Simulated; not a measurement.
Li with random displacements of 0.08 Å: unfolded bands. The cell holds 27 atoms: 27 Li. Its edges and angles: a = 9.117 Å, b = 9.117 Å, c = 9.117 Å, α = 109.5°, β = 109.5°, γ = 109.5°. It derives from Li. How the cell was made: thermal; rms displacement (Å): 0.08. The calculation used DFT, r2SCAN, plane-wave PAW, default files, scalar-relativistic, with cutoff 500 eV, 4×4×4 k-mesh, Fermi-Dirac occupations, smearing width 0.05 eV, photon energies (21.2, 40.8, 1486.7, 8047.8) eV, gaussian fwhm 0.6 eV, lorentzian fwhm at zero 0.2 eV, lorentzian slope 0.08 eV per eV, sample temperature 300 K, light unpolarised, analyser angle 45 deg from the beam (unpolarised) or the polarisation (linear), emission gaussian fwhm 0.2 eV, DOS method Gaussian, spectral half width 0.2 eV, supercell matrix ([3, 0, 0], [0, 3, 0], [0, 0, 3]), paw. The least gap of the main run, on its meshes and path is under 0.05 eV or none, the weight of the stored levels near the edges (6 eV each way at most) held by levels of under half a state is 32 %, in 2.5 levels a point and the strongest listed peak within 13 eV of the zero, at 1486.7 eV is 1.1 eV binding, mostly Li 2s. The strongest listed peak within 13 eV of the zero, at 21.2 eV is 1.1 eV binding, mostly Li 2s. It took 1 run, 5.7 min in all on 4 threads of Arm Neoverse N1, shared host (the runs of this entry). In Li with random displacements of 0.08 Å, 54 % of the unfolded weight of the stored levels near the edges (6 eV each way at most) lies in levels of weight 0.8 or more, which follow one band of the small cell, and 32 % in levels under 0.5; close or degenerate levels can share a band's weight without a visible splitting, and the cell has no clear gap on its mesh. Point labels of the unfolded spectra are those of the small cell's ideal zone; band tables of other cells use their own zones, and a strained cell shifts the points a little.

[Hosts, paths, dates, database ids (printed as entryN), source tags and the programs' standing remarks are cut or masked in the printed files.]

[Maps of the electrostatic potential energy from the program leave out the sawtooth potential of an applied field or a dipole correction, so their vacuum need not be flat; work functions include it.]
